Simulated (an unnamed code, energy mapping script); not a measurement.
# Spin model of NaVS2 from collinear orders

How strongly do the moments of NaVS2 couple under PBE+U (3.84 eV)? The plan is to run several orders and fit a Heisenberg model.

Main program and level: unnamed code; PBE with U = 3.84 eV on V d, ortho-atomic projectors, k-point spacing 0.55 1/Å, high accuracy preset; plane waves, U on orthogonalised atomic orbitals unless named otherwise, collinear spin, no spin–orbit coupling.

### 1. Set-up

Symmetry: R-3m, No. 166, trigonal system. The conventional cell has a = 3.599 Å, b = 3.599 Å, c = 19.383 Å, α = 90.00°, β = 90.00°, γ = 120.00°. Nearest to Na lie 6 S at 2.81 Å. V has 6 S at 2.47 Å nearest. Nearest to S lie 3 V at 2.47 Å and 3 Na at 2.81 Å. Farther neighbours and most contacts between anions are not listed.

Structure file:

```cif
data_structure
_symmetry_space_group_name_H-M 'R-3m:H'
_symmetry_Int_Tables_number 166
_cell_length_a 3.5986
_cell_length_b 3.5986
_cell_length_c 19.3832
_cell_angle_alpha 90.000
_cell_angle_beta 90.000
_cell_angle_gamma 120.000
_cell_volume 217.38
loop_
_atom_site_label
_atom_site_type_symbol
_atom_site_symmetry_multiplicity
_atom_site_Wyckoff_symbol
_atom_site_fract_x
_atom_site_fract_y
_atom_site_fract_z
_atom_site_occupancy
Na1 Na 3 b 0.66667 0.33333 0.83333 1
V1 V 3 a 0.00000 0.00000 0.00000 1
S1 S 6 c 0.33333 0.66667 0.93105 1
```

The cell comes from a database of computed structures, and need not be the one that the compound takes in experiment.

A Hubbard U penalises fractional filling of the shell. It raises the cost of virtual hops to the neighbours, so couplings that rest on such hops usually weaken. Settings are also changed on purpose: k-point spacing 0.55 1/Å, high accuracy preset.

### 2. One set of occupation matrices for all orders

A corrected shell can settle in several orbital fillings. One parallel run, with an occupation width a fifth wider than the orders use, therefore is to supply the occupation matrices. All orders start from them.

input.yaml

```yaml
crystal:
  lattice:
    - [1.79930101, 1.038826923, 6.461054698]
    - [-1.79930101, 1.038826923, 6.461054698]
    - [0.0, -2.077653845, 6.461054698]
  atoms:
    - { symbol: Na, position: [0.5, 0.5, 0.5] }
    - { symbol: V, position: [0.0, 0.0, 0.0], spin: 2.0 }
    - { symbol: S, position: [0.26437887, 0.26437887, 0.26437887] }
    - { symbol: S, position: [0.73562113, 0.73562113, 0.73562113] }
magnetization:
  spin_polarized: true
kpoints:
  mp_grid: { grid: [4, 4, 4] }
hamiltonian:
  xc: pbe
  hubbard:
    sites: [{ species: V, l: d, u_eff: 3.84 }]
    projectors: ortho-atomic
scf:
  occupations: { method: fermi_dirac, width: 0.06 }
output:
  eigenvalues: true
accuracy: high
```

Started as:

```sh
$ dft run input.yaml --threads 4 --pin off --max-ram 8192MiB --backend cpu --events-out ev --progress --plain --runs-dir out
```

Numbers of over 12 decimals in the logs are rounded to 6 here.

The program printed:

```text
basis.fft_grid_basis auto: the FFT boxes are laid along the combinations [[1, 0, -1], [0, 1, -1], [0, 0, 1]] of the cell's own vectors, 3.599, 3.599 and 6.787 Å long. The dense box has 30×30×54 points. Along the cell's own vectors, as sized, it would have 54×54×54, 3.24 times as many. Of the 12 symmetry operations that the crystal satisfies within crystal.symmetry.tolerance (time reversal apart; of a slab, those that [...]
Engine: dft, aarch64-unknown-linux-gnu
Pseudopotentials: kind: paw
Pseudopotential: Na, paw, valence charge 9, recommended cutoff 420 eV (normal), Na.paw
Pseudopotential: V, paw, valence charge 13, recommended cutoff 420 eV (normal), V.paw
Pseudopotential: S, paw, valence charge 6, recommended cutoff 420 eV (normal), S.paw
Functional definition: PBE
  parameter kappa = 0.804
  parameter beta = 0.066725
  exchange = pbe_x(kappa = kappa, mu = beta*pi^2/3)
  correlation = pbe_c(beta = beta)
Crystal: 4 atoms, lattice volume = 72.461 Å³
Basis set: ecut = 420 eV, 1407 PW (Γ), FFT grids on a1−a3, a2−a3, a3
Bands: 22, of which v1, the nominal top of the filled ones, is band 17 counted from 1 (16 counted from 0)
Symmetry: 12 space group operations
Space group: R-3m (ITA 166), of the structure as read, at distance tolerance 4.2e-5 Å
Magnetic group: BNS 166.97 (UNI 1327), of the structure as read, at distance tolerance 4.2e-5 Å
k-points: 13 of 64
Non-local potential: Na, projectors of the file, l = 0: 3, l = 1: 2, l = 2: 1
Non-local potential: V, projectors of the file, l = 0: 3, l = 1: 2, l = 2: 3, l = 3: 1
Non-local potential: S, projectors of the file, l = 0: 2, l = 1: 2, l = 2: 2
PAW form: soft (Blöchl's): semilocal exchange-correlation on the pseudo side does not see the compensation charge
PAW one-centre angular grid: Na, 110 points (default); XC on 64 Gauss nodes
PAW one-centre angular grid: V, 590 points (default); XC on 64 Gauss nodes
PAW one-centre angular grid: S, 110 points (default); XC on 64 Gauss nodes
Initial density: superposition of atomic densities (chi_scale 0.1, normalization cell, long waves kept (reshape's long-wave potential 0.16 eV rms))
Starting moments: Σ|m| = 2 μB on 1 of 4 sites
Initial wavefunctions: pseudopotential atomic-orbital guess
Functional: x = pbe(κ = 0.804, μ = 0.219515), c = pbe(β = 0.066725)
SCF iter   1: F=—  HF=-6203.906643 eV  |F-HF|=—  |Δ(HF+E_count)|=         —  Δρ=2.76e-2 (↑2.68e-2 ↓2.76e-2)  dr2=2.25e0  dr2_m=1.11e-1  M=2.000 μB ∫|m|=2.502 μB  β_m=1.00  ethr=3.10e-3  ⟨swp⟩=5.4  Hψ=2347  notcnv=0
preconditioner: auto → Kerker (q_TF=auto, 2.405 Å⁻¹)  [metal: Δε(μ)=0.025 eV  Ē_g=7.959 eV  σ=0.060 eV  W_gap=0.10  n_scr=22 (ndim 8)  ℏωp=18.5 eV  f_vac=0.000  D(μ)=6.02/eV (n_scr^D=66)]
[...]
SCF 2 converged in 9 iterations: F = -6204.578240 eV  dr2 = 6.08e-9
[...]
eigensolver tolerance schedule: the retry pair's looser diagonalisation over-reported the residual by 9103.62 of it (diagonalisation noise at 0.90 of the residual, at the tolerance the schedule requests for it); recorded, not acted on — ethr = c·dr2/N_el stays at c = 1.0e-1
[...]
spin=Collinear: Resta preconditioning applied to the charge; magnetization (m = ρ↑ − ρ↓) channel mixes plain (no charge-response kernel on spin).
[...]
SCF 3 converged in 2 iterations: F = -6204.578240 eV  dr2 = 2.91e-9
Symmetry: 2 space group operations
k-points: 36 of 64
[...]
spin=Collinear: Resta preconditioning applied to the charge; magnetization (m = ρ↑ − ρ↓) channel mixes plain (no charge-response kernel on spin).
[...]
an SCF along what the orbitals of the run's state read of its open shells (or to have them read: on a GPU, or by another smearing), with 10 of the crystal's symmetry operations given up (36 k-points in place of 13), reached no lower state that the run goes on to. This is no proof of a minimum
SCF converged after 2 iterations
Stability not told: the SCF's own minimisation came to no verdict on its close; the lowest value that the minimisation read is 2.6e-2 (residual 7.4e-4): no lower mode is shown, and none is ruled out
Magnetization: 2.0000 μB (18.0000 up, 16.0000 down)
Absolute magnetization: 2.3872 μB (∫|ρ↑−ρ↓|, with the PAW one-centre terms)
Spin contamination: 0.0460 ħ² per cell (⟨S²⟩ above its minimum at these occupations)
Per-site moments (μB) at R_I (Å): [(-0.00259159, 1.159688), (1.855256, 1.019053), (-0.068702, 1.019053), (-0.068702, 1.019053)]
Free energy (F): -6204.578240 eV
Harris-Foulkes:  -6204.578240 eV  (|F-HF|=6.47e-10)
Internal energy: -6204.578235 eV  (E = F + TS)
E sigma→0 (E₀):  -6204.578237 eV
Entropy (-TS):   -0.000004 eV (-0.001 meV/atom)
Fermi energy:    7.730861 eV
--- Per-component energies (eV) ---
  E_band       = -433.352390
  E_kinetic    = 671.102592
  E_local      = -2901.922913  (includes V_loc(G=0)·N_el)
  E_nonlocal   = 127.829321
  E_hartree    = 1155.547597
  E_xc         = -364.838739
  E_vxc        = -391.776735  (∫ρ·V_xc dr)
  E_hubbard    = 2.136953  (on-site DFT+U / exact-exchange correction)
  E_vhub       = -2.405990  (the Hubbard potential's part of the band-sum identity)
  E_paw        = -2577.019878  (= ΣΔE_a)
  E_vpaw       = -247.274297  (= ΣTr[D̂ρ^β])
  E_aug_tail   = 0.000266  (compensation charges beyond the density's cutoff)
  E_ewald      = -2317.413435
  E_smearing   = -0.000004  (= −TS)
  E_closure    = 0.000000  (closes the sum)
  Σ components = -6204.578240   (vs F -6204.578240, Δ=0.00e0)
--- Band table (eV; the first three rows and the last of 48) ---
  k-point 0 ↑: bands = [... 13 lower, 5.6470, 5.8026, 6.6225, 7.0966, 7.1244, 8.3144, 10.0071, 10.4031, ... 1 higher]
  k-point 1 ↑: bands = [... 13 lower, 4.7367, 5.2871, 6.2498, 6.3289, 6.6686, 8.7787, 9.3956, 10.0498, ... 1 higher]
  k-point 2 ↑: bands = [... 13 lower, 4.7639, 5.1107, 5.6065, 5.7486, 5.9665, 8.7554, 9.8707, 10.1721, ... 1 higher]
  k-point 23 ↓: bands = [... 13 lower, 5.1752, 6.9530, 6.9562, 9.5677, 10.4232, 10.9879, 11.4127, 11.5075, ... 1 higher]
Occupation matrices written to <dir>
```

Wall time 30 s (4 threads of Arm Neoverse N1, shared host); peak memory 0.59 GiB.

The run finished with changed settings (spacing = 0.55 and acc = "high"); it serves as a test.

### 3. Parallel start in cell A (8 atoms)

Each cell gets its own parallel run on the same mesh, so that most of the mesh error cancels in the differences.

input.yaml

```yaml
crystal:
  lattice:
    - [-1.79930101, 3.116480768, 0.0]
    - [-5.39790303, -3.116480768, 0.0]
    - [1.79930101, 1.038826923, 6.461054698]
  atoms:
    - { symbol: Na, position: [0.5, 0.0, 0.5] }
    - { symbol: Na, position: [0.0, 0.5, 0.5] }
    - { symbol: V, position: [0.5, 0.5, 0.0], spin: 2.0 }
    - { symbol: V, position: [0.0, 0.0, 0.0], spin: 2.0 }
    - { symbol: S, position: [0.5, 0.76437887, 0.79313661] }
    - { symbol: S, position: [0.0, 0.26437887, 0.79313661] }
    - { symbol: S, position: [0.5, 0.23562113, 0.20686339] }
    - { symbol: S, position: [0.0, 0.73562113, 0.20686339] }
magnetization:
  spin_polarized: true
kpoints:
  mp_grid: { grid: [4, 2, 2] }
hamiltonian:
  xc: pbe
  hubbard:
    sites:
      - { species: V, l: d, u_eff: 3.84 }
      - { site: 2, l: d, u_eff: 3.84, starting_ns: [{ spin: up, occupation_matrix: v2_major }, { spin: down, occupation_matrix: v2_minor }] }
      - { site: 3, l: d, u_eff: 3.84, starting_ns: [{ spin: up, occupation_matrix: v2_major }, { spin: down, occupation_matrix: v2_minor }] }
    projectors: ortho-atomic
    occupation_matrices:
      v2_major:
        matrix:
          - [0.939, -0.137, 0.079, 0.054, -0.094]
          - [-0.137, 0.367, 0.091, 0.154, -0.013]
          - [0.079, 0.091, 0.471, 0.165, 0.154]
          - [0.054, 0.154, 0.165, 0.685, 0.283]
          - [-0.094, -0.013, 0.154, 0.283, 0.358]
      v2_minor:
        matrix:
          - [0.048, 0.0, 0.0, -0.002, 0.004]
          - [0.0, 0.178, -0.002, -0.004, -0.089]
          - [0.0, -0.002, 0.176, -0.094, -0.004]
          - [-0.002, -0.004, -0.094, 0.127, -0.002]
          - [0.004, -0.089, -0.004, -0.002, 0.13]
scf:
  occupations: { method: fermi_dirac, width: 0.05 }
output:
  eigenvalues: true
accuracy: high
```

The program printed:

```text
Warning: crystal.symmetry: narrowed to the stabiliser of the occupation matrices — unitary ops 8 → 4; lowered by the specified shells (site 2, l: d), (site 3, l: d); largest admitted image defect 2.2e-16, smallest excluded 4.9e-1 — at a splitting's scale: the group the occupation matrices' own texture admits
[...]
Crystal: 8 atoms, lattice volume = 144.921 Å³
Basis set: ecut = 420 eV, 2823 PW (Γ)
Bands: 44, of which v1, the nominal top of the filled ones, is band 34 counted from 1 (33 counted from 0)
Symmetry: 4 space group operations
k-points: 12 of 16
[...]
Starting moments: Σ|m| = 4 μB on 2 of 8 sites
[...]
SCF iter   1: F=—  HF=-12409.777225 eV  |F-HF|=—  |Δ(HF+E_count)|=         —  Δρ=4.31e-2 (↑4.31e-2 ↓2.70e-2)  dr2=5.44e0  dr2_m=5.79e-1  M=4.000 μB ∫|m|=4.526 μB  β_m=1.00  ethr=3.10e-3  ⟨swp⟩=6.4  Hψ=3647  notcnv=0
[...]
SCF iter   5: F=—  HF=-12409.130705 eV  |F-HF|=—  |Δ(HF+E_count)|=   3.41e-2  Δρ=1.15e-3 (↑1.09e-3 ↓1.15e-3)  dr2=6.51e-3  dr2_m=1.65e-4  M=4.000 μB ∫|m|=4.845 μB  β_m=0.30  ethr=6.73e-5  ⟨swp⟩=2.2  Hψ=1977  notcnv=0  defer=92
[...]
spin-set hold released at iteration 5 (site moments contracting): the magnetisation degrees of freedom join the quasi-Newton model from the next iteration; the mixer history was flushed
SCF iter   6: F=—  HF=-12409.152140 eV  |F-HF|=—  |Δ(HF+E_count)|=   2.14e-2  Δρ=8.93e-4 (↑8.93e-4 ↓8.54e-4)  dr2=3.05e-3  dr2_m=1.96e-4  M=4.000 μB ∫|m|=4.834 μB  β_m=0.65  ethr=9.57e-6  ⟨swp⟩=1.9  Hψ=1034  notcnv=0  defer=92
[...]
SCF iter  30: F=-12409.176451 eV  HF=-12409.176451 eV  |F-HF|=2.58e-8  |Δ(HF+E_count)|=   1.55e-7  Δρ=5.88e-6 (↑5.88e-6 ↓1.86e-6)  dr2=4.71e-8  dr2_m=9.68e-9  M=4.000 μB ∫|m|=4.786 μB  ethr=8.66e-11  ⟨swp⟩=1.5  Hψ=3194  notcnv=0
SCF 1 converged in 30 iterations: F = -12409.176451 eV  dr2 = 4.71e-8
[...]
SCF converged after 30 iterations
an eigenvalue changed by more than its tolerance at an iteration that met the thresholds in force, so the SCF went on 1 time: the last check found none over its tolerance
Magnetization: 4.0000 μB (36.0000 up, 32.0000 down)
Absolute magnetization: 4.7846 μB (∫|ρ↑−ρ↓|, with the PAW one-centre terms)
[...]
Per-site moments (μB) at R_I (Å): [(-0.00215838, 1.159688), (-0.00215838, 1.159688), (1.857342, 1.019053), (1.857342, 1.019053), (-0.069717, 1.019053), (-0.069717, 1.019053), (-0.069717, 1.019053), (-0.069717, 1.019053)]
Free energy (F): -12409.176451 eV
[...]
Internal energy: -12409.176450 eV  (E = F + TS)
E sigma→0 (E₀):  -12409.176450 eV
Entropy (-TS):   -0.000001 eV (-0.000 meV/atom)
Fermi energy:    7.726457 eV
[...]
--- Specified on-site occupations, and those of the state reported ---
  electrons in the specified blocks: 6.9580 specified, 6.9657 found
  site 3 (l=d) ↑: largest change of an orbital's occupation 0.0748; electrons 2.8200 specified, 2.8225 found; spectral distance 0.0061
[...]
site 3 (l=d) ↓: largest change of an orbital's occupation 0.0046; electrons 0.6590 specified, 0.6603 found; spectral distance 0.0024
[...]
--- Band table (eV; the first three rows and the last of 24) ---
  k-point 0 ↑: bands = [... 30 lower, 5.7115, 5.8146, 6.0400, 6.6200, 7.0910, 7.1242, 8.3180, 8.8067, ... 6 higher]
  k-point 1 ↑: bands = [... 30 lower, 5.7357, 5.8281, 5.9847, 6.1865, 7.0105, 7.0433, 8.3311, 8.8253, ... 6 higher]
  k-point 2 ↑: bands = [... 30 lower, 6.1072, 6.1072, 6.3535, 6.3535, 6.5830, 6.5830, 8.8287, 8.8287, ... 6 higher]
  k-point 11 ↓: bands = [... 30 lower, 5.5420, 5.5458, 9.2684, 9.4627, 10.6106, 10.8205, 10.8987, 11.1746, ... 6 higher]
Occupation matrices written to <dir>
```

Wall time 14 s (4 threads); peak memory 0.58 GiB.

The run ends ferromagnetic.

### 4. Run 2 (compensated +−; cell A, 8 atoms)

This order reverses 4 of the 6 neighbours at 3.60 Å, 4 of the 6 neighbours at 6.23 Å and 4 of the 6 neighbours at 6.79 Å, counted for an average magnetic atom.

input.yaml, as its differences from that of step 3:

```diff
@@ -9,3 +9,3 @@
     - { symbol: V, position: [0.5, 0.5, 0.0], spin: 2.0 }
-    - { symbol: V, position: [0.0, 0.0, 0.0], spin: 2.0 }
+    - { symbol: V, position: [0.0, 0.0, 0.0], spin: -2.0 }
     - { symbol: S, position: [0.5, 0.76437887, 0.79313661] }
@@ -24,3 +24,3 @@
       - { site: 2, l: d, u_eff: 3.84, starting_ns: [{ spin: up, occupation_matrix: v2_major }, { spin: down, occupation_matrix: v2_minor }] }
-      - { site: 3, l: d, u_eff: 3.84, starting_ns: [{ spin: up, occupation_matrix: v2_major }, { spin: down, occupation_matrix: v2_minor }] }
+      - { site: 3, l: d, u_eff: 3.84, starting_ns: [{ spin: up, occupation_matrix: v2_minor }, { spin: down, occupation_matrix: v2_major }] }
     projectors: ortho-atomic
```

The program printed:

```text
[...]
Crystal: 8 atoms, lattice volume = 144.921 Å³
Basis set: ecut = 420 eV, 2823 PW (Γ)
Bands: 44, of which v1, the nominal top of the filled ones, is band 34 counted from 1 (33 counted from 0)
Symmetry: 2 space group operations
k-points: 12 of 16
[...]
Starting moments: Σ|m| = 4 μB on 2 of 8 sites
[...]
SCF iter   1: F=—  HF=-12409.767593 eV  |F-HF|=—  |Δ(HF+E_count)|=         —  Δρ=3.61e-2 (↑3.61e-2 ↓3.61e-2)  dr2=5.53e0  dr2_m=5.81e-1  M=0.000 μB ∫|m|=4.424 μB  β_m=1.00  ethr=3.10e-3  ⟨swp⟩=6.3  Hψ=1858  notcnv=0
[...]
SCF iter  32: F=-12409.152152 eV  HF=-12409.152152 eV  |F-HF|=2.96e-8  |Δ(HF+E_count)|=   1.54e-7  Δρ=3.67e-6 (↑3.67e-6 ↓3.67e-6)  dr2=2.12e-8  dr2_m=7.50e-9  M=0.000 μB ∫|m|=4.566 μB  ethr=5.90e-11  ⟨swp⟩=4.1  Hψ=1729  notcnv=0
SCF 1 converged in 32 iterations: F = -12409.152152 eV  dr2 = 2.12e-8
[...]
SCF converged after 32 iterations
Magnetization: 0.0000 μB (34.0000 up, 34.0000 down)
Absolute magnetization: 4.5636 μB (∫|ρ↑−ρ↓|, with the PAW one-centre terms)
[...]
Per-site moments (μB) at R_I (Å): [(-0.00528103, 1.159688), (0.00528103, 1.159688), (1.819798, 1.019053), (-1.819798, 1.019053), (0.015874, 1.019053), (-0.015874, 1.019053), (0.015874, 1.019053), (-0.015874, 1.019053)]
Free energy (F): -12409.152152 eV
[...]
Internal energy: -12409.152151 eV  (E = F + TS)
E sigma→0 (E₀):  -12409.152151 eV
Entropy (-TS):   -0.000000 eV (-0.000 meV/atom)
Fermi energy:    7.817772 eV
[...]
--- Specified on-site occupations, and those of the state reported ---
  electrons in the specified blocks: 6.9580 specified, 6.9617 found
[...]
--- Band table (eV; the first three rows and the last of 24) ---
  k-point 0 ↑: bands = [... 30 lower, 6.0281, 6.5910, 7.0614, 7.0796, 8.5845, 9.5490, 9.9824, 10.1093, ... 6 higher]
  k-point 1 ↑: bands = [... 30 lower, 5.9313, 6.0883, 6.9812, 6.9990, 8.6117, 9.5921, 9.8655, 10.2003, ... 6 higher]
  k-point 2 ↑: bands = [... 30 lower, 6.2209, 6.2386, 6.3868, 6.6302, 8.8435, 9.5527, 9.8702, 10.1512, ... 6 higher]
  k-point 11 ↓: bands = [... 30 lower, 5.5330, 5.5561, 5.5911, 6.0564, 8.5568, 9.6684, 10.0197, 10.3498, ... 6 higher]
Occupation matrices written to <dir>
```

It took 8.3 s on 4 threads; peak memory 0.56 GiB; 32 s of CPU time.

The run ends antiferromagnetic, 12.15 meV a magnetic atom above the parallel order of its cell.

### 5. Run 3 (parallel; cell B, 12 atoms)

The parallel order again, as the reference for this cell.

input.yaml

```yaml
crystal:
  lattice:
    - [-5.39790303, -3.116480768, 0.0]
    - [-5.39790303, 3.116480768, 0.0]
    - [-1.79930101, -1.038826923, -6.461054698]
  atoms:
    - { symbol: Na, position: [0.166666667, 0.666666667, 0.5] }
    - { symbol: Na, position: [0.833333333, 0.333333333, 0.5] }
    - { symbol: Na, position: [0.5, 0.0, 0.5] }
    - { symbol: V, position: [0.666666667, 0.666666667, 0.0], spin: 2.0 }
    - { symbol: V, position: [0.333333333, 0.333333333, 0.0], spin: 2.0 }
    - { symbol: V, position: [0.0, 0.0, 0.0], spin: 2.0 }
    - { symbol: S, position: [0.931045537, 0.666666667, 0.20686339] }
    - { symbol: S, position: [0.597712203, 0.333333333, 0.20686339] }
    - { symbol: S, position: [0.26437887, 0.0, 0.20686339] }
    - { symbol: S, position: [0.402287797, 0.666666667, 0.79313661] }
    - { symbol: S, position: [0.068954463, 0.333333333, 0.79313661] }
    - { symbol: S, position: [0.73562113, 0.0, 0.79313661] }
magnetization:
  spin_polarized: true
kpoints:
  mp_grid: { grid: [3, 3, 2] }
hamiltonian:
  xc: pbe
  hubbard:
    sites:
      - { species: V, l: d, u_eff: 3.84 }
      - { site: 3, l: d, u_eff: 3.84, starting_ns: [{ spin: up, occupation_matrix: v2_major }, { spin: down, occupation_matrix: v2_minor }] }
      - { site: 4, l: d, u_eff: 3.84, starting_ns: [{ spin: up, occupation_matrix: v2_major }, { spin: down, occupation_matrix: v2_minor }] }
      - { site: 5, l: d, u_eff: 3.84, starting_ns: [{ spin: up, occupation_matrix: v2_major }, { spin: down, occupation_matrix: v2_minor }] }
    projectors: ortho-atomic
    occupation_matrices:
      v2_major:
        matrix:
          - [0.939, -0.137, 0.079, 0.054, -0.094]
          - [-0.137, 0.367, 0.091, 0.154, -0.013]
          - [0.079, 0.091, 0.471, 0.165, 0.154]
          - [0.054, 0.154, 0.165, 0.685, 0.283]
          - [-0.094, -0.013, 0.154, 0.283, 0.358]
      v2_minor:
        matrix:
          - [0.048, 0.0, 0.0, -0.002, 0.004]
          - [0.0, 0.178, -0.002, -0.004, -0.089]
          - [0.0, -0.002, 0.176, -0.094, -0.004]
          - [-0.002, -0.004, -0.094, 0.127, -0.002]
          - [0.004, -0.089, -0.004, -0.002, 0.13]
scf:
  occupations: { method: fermi_dirac, width: 0.05 }
output:
  eigenvalues: true
accuracy: high
```

The program printed:

```text
[...]
Crystal: 12 atoms, lattice volume = 217.382 Å³
Basis set: ecut = 420 eV, 4275 PW (Γ)
Bands: 66, of which v1, the nominal top of the filled ones, is band 51 counted from 1 (50 counted from 0)
Symmetry: 6 space group operations
k-points: 10 of 18
[...]
Starting moments: Σ|m| = 6 μB on 3 of 12 sites
[...]
k-point 0 ↑: bands = [... 47 lower, 5.6963, 5.8104, 6.1532, 6.1532, 6.6161, 7.0869, 7.1189, 8.3209, ... 11 higher]
  k-point 1 ↑: bands = [... 47 lower, 5.3016, 5.8330, 6.1602, 6.1602, 6.1820, 7.0064, 7.0380, 8.3349, ... 11 higher]
  k-point 2 ↑: bands = [... 47 lower, 5.7187, 5.8259, 5.9417, 6.0311, 6.1400, 6.6684, 6.7437, 8.8164, ... 11 higher]
  k-point 9 ↓: bands = [... 47 lower, 5.9605, 9.3581, 9.6352, 9.7187, 10.6079, 10.6517, 10.6814, 10.7066, ... 11 higher]
Occupation matrices written to <dir>
[key lines of the parts left out:]
SCF converged after 21 iterations
Magnetization: 6.0000 μB (54.0000 up, 48.0000 down)
Free energy (F): -18613.805663 eV
Fermi energy:    7.727655 eV
```

Elapsed: 17 s, on 4 threads; peak memory 0.81 GiB; 66 s of CPU time.

The run ends ferromagnetic. For each magnetic atom its energy differs from the parallel run of the first cell by -13.66 meV, an error that one common reference would have brought in.

(Part 1 of 3 ends here.)

[Logs and program files are shortened in this print: banners, set-up blocks, solver, clock and traceback lines can be left out without a mark of their own.]

[Logs are printed without paths, hosts, clocks, repeated set-up lines and the standing remarks that a program may print on its own settings, such as how far it seeks lower states.]

[Hosts, paths, dates, database ids (printed as entryN), source tags and the programs' standing remarks are cut or masked in the printed files.]

[Where a cell is said to come from a database of computed structures, the database is the Materials Project.]
